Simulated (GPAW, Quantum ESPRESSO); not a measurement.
# Al K-edge XANES of Al (Aluminum, Fm-3m), part 3 of 4

Do two independent programs agree on the Al K edge of Al (Aluminum, Fm-3m)? The same cell and functional are run with XSpectra and with GPAW.

Quantum ESPRESSO 7.5 and GPAW 26.7.0; core-hole supercells, plane-wave PAW LDA.

So far. Step 8 (Spectrum with XCH, Al atom 1 (Quantum ESPRESSO)): The total-energy difference is 1563.71 eV. One term is added: -13.88 eV, since the hole is spin-paired here and a spin-polarised one costs that much less in the free atom (computed apart). The photon energy is then 1549.83 eV. The tabulated edge of the element is 1559 eV. The functional leaves an error in such absolute values: in the free atom LDA prices this hole 7.2 eV below PBE (computed apart), and PBE is itself good to a few eV.

**9. Another broadening**

Level of this step: X-ray absorption near-edge structure, plane-wave PAW LDA, one-electron final states by a Lanczos continued fraction (Quantum ESPRESSO).

The final state's lifetime shortens with energy, so measured features broaden above the edge; the saved Lanczos coefficients are redrawn with a width that grows.

The input, xspectra_plot.in:

```
&input_xspectra
   calculation='xanes_dipole', edge='K'
   prefix='x', outdir='tmp', xiabs=1, xe0=7.735
   xonly_plot=.true., x_save_file='xanes.sav'
   xniter=3000, xcheck_conv=20, xerror=0.005
   xcoordcrys=.false., xepsilon(1)=1, xepsilon(2)=0, xepsilon(3)=0
/
&plot
   xnepoint=413, xemin=-10, xemax=45, terminator=.true., cut_occ_states=.true.
   gamma_mode='variable', gamma_energy(1)=4, gamma_energy(2)=25, gamma_value(1)=0.3, gamma_value(2)=2.5
/
&pseudos
   filecore='../Al.wfc'
/
&cut_occ
   cut_desmooth=0.1, cut_stepl=0.05, cut_stepu=0.05, cut_ierror=1e-5
/
5 5 5 0 0 0
```

Command:

```bash
> OMP_NUM_THREADS=1 xspectra.x -in xspectra_plot.in > xspectra_plot.out
```

Numbers of over 12 decimals in the logs are rounded to 6 here.

What it wrote:

```text
     [... banner and references ...]
Reading input_file
     -------------------------------------------------------------------------

     calculation: xanes_dipole

     xonly_plot: TRUE
        => only the spectrum plot

     main plot parameters:
        cut_occ_states: TRUE
        gamma_mode:  variable
        -> first, constant up to point ( 4.00, 0.30) [eV]
        -> then, linear up to point (25.00, 2.50) [eV]
        -> finally, constant up to xemax
        xemin [eV]: -10.00
        xemax [eV]:  45.00
        xnepoint:  413
[...]
xemin [eV]: -10.00
        xemax [eV]:  45.00
        xnepoint:  413
        energy-dependent broadening parameter:
         -> first, constant up to point ( 4.00, 0.30) [eV]
         -> then, linear up to point (25.00, 2.50) [eV]
         -> finally, constant up to xemax
        Core level energy [eV]:  -1559.
         (from electron binding energy of neutral atoms in X-ray data booklet)

     Cross-section successfully written in xanes.dat

     -------------------------------------------------------------------------
                                END JOB XSpectra
     -------------------------------------------------------------------------
[key lines of the parts left out:]
Fermi level [eV]:   8.0048
```

Run time: 1.7 s. Hardware: 1 MPI rank of Intel Xeon Platinum 8559C (Emerald Rapids), shared host; peak memory 0.05 GiB.

With a Lorentzian half width 0.3 eV up to 4 eV, rising linearly to 2.5 eV at 25 eV, the maxima are 1.2 eV (0.96), 2.9 eV (1.27), 3.8 eV (1.21), 5.4 eV (1.44) and 11.0 eV (1.08).

**10. The field without a hole (GPAW)**

The second program starts from its own ground state, on the same cell and functional.

The input, scf.py:

```python
import numpy as np
from ase import Atoms
from ase.parallel import parprint, paropen
from gpaw import GPAW, PW, FermiDirac, Mixer, MixerDif, setup_paths
from gpaw.test import gen
setup_paths.insert(0, '.')
gen('Al', name='nch1s', xcname='LDA', corehole=(1, 0, 0), write_xml=True)
from gpaw.mpi import world
world.barrier()

atoms = Atoms('Al',
    cell=[[0, 2.024805, 2.024805],
     [2.024805, 0, 2.024805],
     [2.024805, 2.024805, 0]],
    scaled_positions=[[0, 0, 0]],
    pbc=True)
atoms.calc = calc = GPAW(legacy_gpaw=True, mode=PW(500, force_complex_dtype=True), xc='LDA', setups={0: 'nch1s'},
    kpts={'size': (10, 10, 10), 'gamma': True}, occupations=FermiDirac(0.05),
    charge=0, mixer=Mixer(0.1, 5, 50), maxiter=150,
    convergence={'density': 0.0001, 'eigenstates': 1e-6}, txt='scf.txt')
energy = atoms.get_potential_energy() + calc.get_reference_energy()
ef = calc.get_fermi_level()
out = dict(energy=energy, fermi=ef, forces=atoms.get_forces().tolist())
parprint(f'all-electron energy {energy:.4f} eV, Fermi level {ef:.4f} eV')
ev = np.array([[calc.get_eigenvalues(k, s) for k in range(len(calc.get_ibz_k_points()))] for s in range(calc.get_number_of_spins())])
out['homo'], out['lumo'], out['counts'] = ev[ev < ef].max(), ev[ev > ef].min(), sorted(set((ev < ef).sum((0, 2)).tolist()))
out['filled'] = (ev[:, 0] < ef).sum(1).tolist()
import json
with paropen('out.json', 'w') as f:
    json.dump(out, f)
```

Command:

```bash
> OMP_NUM_THREADS=1 mpirun -n 4 gpaw python scf.py
```

What it wrote:

```text
Input parameters:
  convergence: {density: 0.0001,
                eigenstates: 1e-06}
  kpts: {gamma: True,
         size: (10, 10, 10)}
  maxiter: 150
  mixer: {backend: pulay,
          beta: 0.1,
          method: separate,
          nmaxold: 5,
          weight: 50}
  mode: {ecut: 500.0,
         force_complex_dtype: True,
         name: pw}
  occupations: {fixmagmom: False,
                name: fermi-dirac,
[...]
--------------------------------
3s(2) :    -0.287726     1.053448
*s    :     0.712274
3p(1) :    -0.102289     0.999482
*p    :     0.897711
*d    :     0.000000
--------------------------------

Diagonalizing with gridspacing h=0.050

state   all-electron     PAW
-------------------------------
3s:      -0.287726    -0.287811
3p:      -0.102289    -0.102345
*d:                    0.027274
*f:                    0.064816
-------------------------------
all-electron energy -6582.5709 eV, Fermi level 7.0366 eV
[key lines of the parts left out:]
Converged after 9 iterations.
Dipole moment: (-0.000000, -0.000000, 0.000000) |e|*Ang
Free energy:     -4.153341
Fermi level: 7.03661
```

The mesh shows no gap, so the system is treated as a metal and the core electron is put at the Fermi level (neutral cell).

**11. Spectrum without a core hole, Al atom 1 (GPAW)**

Without a hole the spectrum is the empty density of states of the right symmetry on the absorber, weighted by matrix elements. It needs only the small cell and serves as the baseline. The data set with a hole of occupation 0 only carries the core orbital.

The input, xas.py:

```python
import numpy as np
from ase import Atoms
from ase.parallel import parprint, paropen
from gpaw import GPAW, PW, FermiDirac, Mixer, MixerDif, setup_paths
from gpaw.test import gen
setup_paths.insert(0, '.')
gen('Al', name='nch1s', xcname='LDA', corehole=(1, 0, 0), write_xml=True)
from gpaw.mpi import world
world.barrier()

atoms = Atoms('Al',
    cell=[[0, 2.024805, 2.024805],
     [2.024805, 0, 2.024805],
     [2.024805, 2.024805, 0]],
    scaled_positions=[[0, 0, 0]],
    pbc=True)
atoms.calc = calc = GPAW(legacy_gpaw=True, mode=PW(500, force_complex_dtype=True), xc='LDA', setups={0: 'nch1s'},
    kpts={'size': (14, 14, 14), 'gamma': True}, occupations=FermiDirac(0.1),
    charge=0, mixer=Mixer(0.1, 5, 50), maxiter=150,
    convergence={'density': 0.0001, 'eigenstates': 1e-6}, txt='scf.txt')
energy = atoms.get_potential_energy() + calc.get_reference_energy()
ef = calc.get_fermi_level()
out = dict(energy=energy, fermi=ef, forces=atoms.get_forces().tolist())
parprint(f'all-electron energy {energy:.4f} eV, Fermi level {ef:.4f} eV')
ev = np.array([[calc.get_eigenvalues(k, s) for k in range(len(calc.get_ibz_k_points()))] for s in range(calc.get_number_of_spins())])
out['homo'], out['lumo'], out['counts'] = ev[ev < ef].max(), ev[ev > ef].min(), sorted(set((ev < ef).sum((0, 2)).tolist()))
out['filled'] = (ev[:, 0] < ef).sum(1).tolist()

from ase.units import Ha
from gpaw.xas import dipole_matrix_elements
nb = int(calc.get_number_of_electrons() / 2) + 13
top = nb
nscf = calc.fixed_density(kpts={'size': (13, 13, 13), 'gamma': True},
    convergence={'eigenstates': 1.0}, txt='nscf.txt')
nscf.diagonalize_full_hamiltonian(nbands=nb)
cell = atoms.cell.array
ops = [cell.T @ U.T @ np.linalg.inv(cell.T) for U in nscf.wfs.kd.symmetry.op_scc]
E = np.arange(-25, 34, 0.1)
fwhm = np.interp(E, [4, 25], [0.9, 3.5])
Y, X, zero, highest = 0, 0, 1e9, 1e9
for spin in range(nscf.get_number_of_spins()):
    wfs = nscf.wfs
    mine = wfs.bd.get_slice()  # this rank's bands
    A = dipole_matrix_elements(wfs.setups[0])
    eps = np.zeros((wfs.kd.nibzkpts, nb))
    d = np.zeros((3, A.shape[1], wfs.kd.nibzkpts, nb), complex)
    for kpt in wfs.kpt_u:
        if kpt.s == spin and 0 in kpt.P_ani:
            eps[kpt.k, mine] = kpt.eps_n * Ha
            d[:, :, kpt.k, mine] = (kpt.weight * wfs.nspins / 2) ** 0.5 * np.inner(A, kpt.P_ani[0])
    world.sum(eps)
    world.sum(d)
    T = np.einsum('amkn,bmkn->abkn', d, d.conj()).real
    T = sum(np.einsum('ai,ijkn,bj->abkn', R, T, R) for R in ops) / len(ops)
    empty = eps > ef
    zero, highest = min(zero, eps[empty].min()), min(highest, eps[:, top - 1].min())
    lines = [(eps, T, empty)] if spin == 0 else lines + [(eps, T, empty)]
for eps, T, empty in lines:
    f = np.einsum('aakn->akn', T).reshape(3, -1)
    x = eps.ravel() - zero
    w = np.interp(x, E, fwhm) / 2.35482
    g = np.exp(-0.5 * ((E[:, None] - x) / w) ** 2) / (w * (2 * np.pi) ** 0.5)
    Y = Y + (f * empty.ravel()) @ g.T
    X = X + (f * ~empty.ravel()) @ g.T
out.update(E=E.round(2).tolist(), xas=Y.tolist(), xes=X.tolist(), zero=zero, valid=highest - zero, nk=len(eps), nb=nb)
for i in range(0, len(E), 10):
    parprint(f'{E[i]:7.2f}', *(f'{v:10.3e}' for v in Y[:, i]))
import json
with paropen('out.json', 'w') as f:
    json.dump(out, f)
```

Command:

```bash
> OMP_NUM_THREADS=1 mpirun -n 4 gpaw python xas.py
```

What it wrote:

```text
Input parameters:
  convergence: {density: 0.0001,
                eigenstates: 1e-06}
  kpts: {gamma: True,
         size: (14, 14, 14)}
  maxiter: 150
  mixer: {backend: pulay,
          beta: 0.1,
          method: separate,
          nmaxold: 5,
          weight: 50}
  mode: {ecut: 500.0,
         force_complex_dtype: True,
         name: pw}
  occupations: {fixmagmom: False,
                name: fermi-dirac,
[...]
*p    :     0.897711
*d    :     0.000000
--------------------------------

Diagonalizing with gridspacing h=0.050

state   all-electron     PAW
-------------------------------
3s:      -0.287726    -0.287811
3p:      -0.102289    -0.102345
*d:                    0.027274
*f:                    0.064816
-------------------------------
all-electron energy -6582.5832 eV, Fermi level 6.8842 eV
[...]
32.00  7.316e-06  7.316e-06  7.316e-06
  33.00  9.098e-06  9.098e-06  9.098e-06
[key lines of the parts left out:]
Converged after 9 iterations.
Dipole moment: (-0.000000, -0.000000, -0.000000) |e|*Ang
Free energy:     -4.170093
Fermi level: 6.88421
```

The Al K spectrum, Al atom 1, no core hole (energy from the lowest empty level; intensity scaled to a mean of 1 over the first 20 eV):

```tsv
E (eV)	intensity
-2.0	0.00
-1.5	0.00
-1.0	0.00
-0.5	0.05
0.0	0.23
0.5	0.42
1.0	0.57
1.5	0.67
2.0	0.62
2.5	0.62
3.0	0.73
3.5	0.75
4.0	0.81
4.5	0.97
5.0	0.98
5.5	1.10
6.0	1.19
6.5	1.18
7.0	1.14
7.5	1.06
8.0	1.01
8.5	0.98
9.0	0.95
9.5	0.95
10.0	0.97
10.5	1.00
11.0	1.05
11.5	1.10
12.0	1.16
12.5	1.20
13.0	1.21
13.5	1.21
14.0	1.21
14.5	1.24
15.0	1.26
15.5	1.25
16.0	1.22
16.5	1.19
17.0	1.16
17.5	1.13
18.0	1.09
18.5	1.04
19.0	0.99
19.5	0.95
20.0	0.92
20.5	0.89
21.0	0.86
21.5	0.82
22.0	0.77
22.5	0.71
```

Main maxima below 22 eV (height): 1.5 eV (0.67), 3.3 eV (0.76), 6.2 eV (1.19) and 15.2 eV (1.26). 

The same matrix elements for filled bands give the Al K emission of Al atom 1 (ground-state approximation; energy from the lowest empty level, largest value 1):

```tsv
E (eV)	emission
-24.00	0.00
-23.25	0.00
-22.50	0.00
-21.75	0.00
-21.00	0.00
-20.25	0.00
-19.50	0.00
-18.75	0.00
-18.00	0.00
-17.25	0.00
-16.50	0.00
-15.75	0.00
-15.00	0.00
-14.25	0.00
-13.50	0.00
-12.75	0.00
-12.00	0.00
-11.25	0.00
-10.50	0.02
-9.75	0.06
-9.00	0.11
-8.25	0.18
-7.50	0.24
-6.75	0.33
-6.00	0.41
-5.25	0.51
-4.50	0.61
-3.75	0.75
-3.00	0.82
-2.25	1.00
-1.50	0.83
-0.75	0.95
0.00	0.58
0.75	0.03
1.50	0.00
2.25	0.00
3.00	0.00
```

Emission maxima: -2.2 eV (1.00) and -0.6 eV (0.98).

**12. Supercell without a hole, the energy reference (GPAW)**

Total energies of two programs can't be mixed, so the cell and mesh of GPAW's hole run get a reference energy of their own.

scf.py: that of step 10 with these lines changed.

```diff
@@ -10,10 +10,25 @@
 
-atoms = Atoms('Al',
-    cell=[[0, 2.024805, 2.024805],
-     [2.024805, 0, 2.024805],
-     [2.024805, 2.024805, 0]],
-    scaled_positions=[[0, 0, 0]],
+atoms = Atoms('Al16',
+    cell=[[4.04961, 4.04961, 4.04961],
+     [4.04961, -4.04961, 4.04961],
+     [4.04961, 4.04961, -4.04961]],
+    scaled_positions=[[0, 0, 0],
+     [0.25, 0, 0.25],
+     [0.25, 0.25, 0],
+     [0.5, 0, 0.5],
+     [0.5, 0.25, 0.25],
+     [0.5, 0.5, 0],
+     [0, 0.25, 0.75],
+     [0, 0.5, 0.5],
+     [0, 0.75, 0.25],
+     [0.75, 0, 0.75],
+     [0.75, 0.25, 0.5],
+     [0.75, 0.5, 0.25],
+     [0.75, 0.75, 0],
+     [0.25, 0.5, 0.75],
+     [0.25, 0.75, 0.5],
+     [0.5, 0.75, 0.75]],
     pbc=True)
 atoms.calc = calc = GPAW(legacy_gpaw=True, mode=PW(500, force_complex_dtype=True), xc='LDA', setups={0: 'nch1s'},
-    kpts={'size': (10, 10, 10), 'gamma': True}, occupations=FermiDirac(0.05),
+    kpts={'size': (5, 5, 5), 'gamma': True}, occupations=FermiDirac(0.1),
     charge=0, mixer=Mixer(0.1, 5, 50), maxiter=150,
```

Command:

```bash
> OMP_NUM_THREADS=1 mpirun -n 4 gpaw python scf.py
```

What it wrote:

```text
Input parameters:
  convergence: {density: 0.0001,
                eigenstates: 1e-06}
  kpts: {gamma: True,
         size: (5, 5, 5)}
  maxiter: 150
  mixer: {backend: pulay,
          beta: 0.1,
          method: separate,
          nmaxold: 5,
          weight: 50}
  mode: {ecut: 500.0,
         force_complex_dtype: True,
         name: pw}
  occupations: {fixmagmom: False,
                name: fermi-dirac,
[...]
3s(2) :    -0.287726     1.053448
*s    :     0.712274
3p(1) :    -0.102289     0.999482
*p    :     0.897711
*d    :     0.000000
--------------------------------

Diagonalizing with gridspacing h=0.050

state   all-electron     PAW
-------------------------------
3s:      -0.287726    -0.287811
3p:      -0.102289    -0.102345
*d:                    0.027274
*f:                    0.064816
-------------------------------
all-electron energy -105321.4984 eV, Fermi level 6.9162 eV
[key lines of the parts left out:]
Converged after 14 iterations.
Dipole moment: (0.000000, 0.000000, -0.000000) |e|*Ang
Free energy:    -66.866791
Fermi level: 6.91617
```

Reference energy: -105321.498 eV with the cores included.

(Continued in part 4 of 4.)

[Banner, clock and machine lines of the logs are left out without a mark of their own.]

[Logs are printed without paths, hosts, clocks, repeated set-up lines and the standing remarks that a program may print on its own settings, such as how far it seeks lower states.]

[Hosts, paths, dates, database ids (printed as entryN), source tags and the programs' standing remarks are cut or masked in the printed files.]

[Lists of maxima count a maximum above −3 eV only where it reaches 4 % of the highest in the window and stands out from its surroundings by 2 % of it (1.5 % where it reaches 55 %); shoulders and weaker maxima are passed over, and of the rest the first, up to two pre-edge ones and the few strongest are named.]
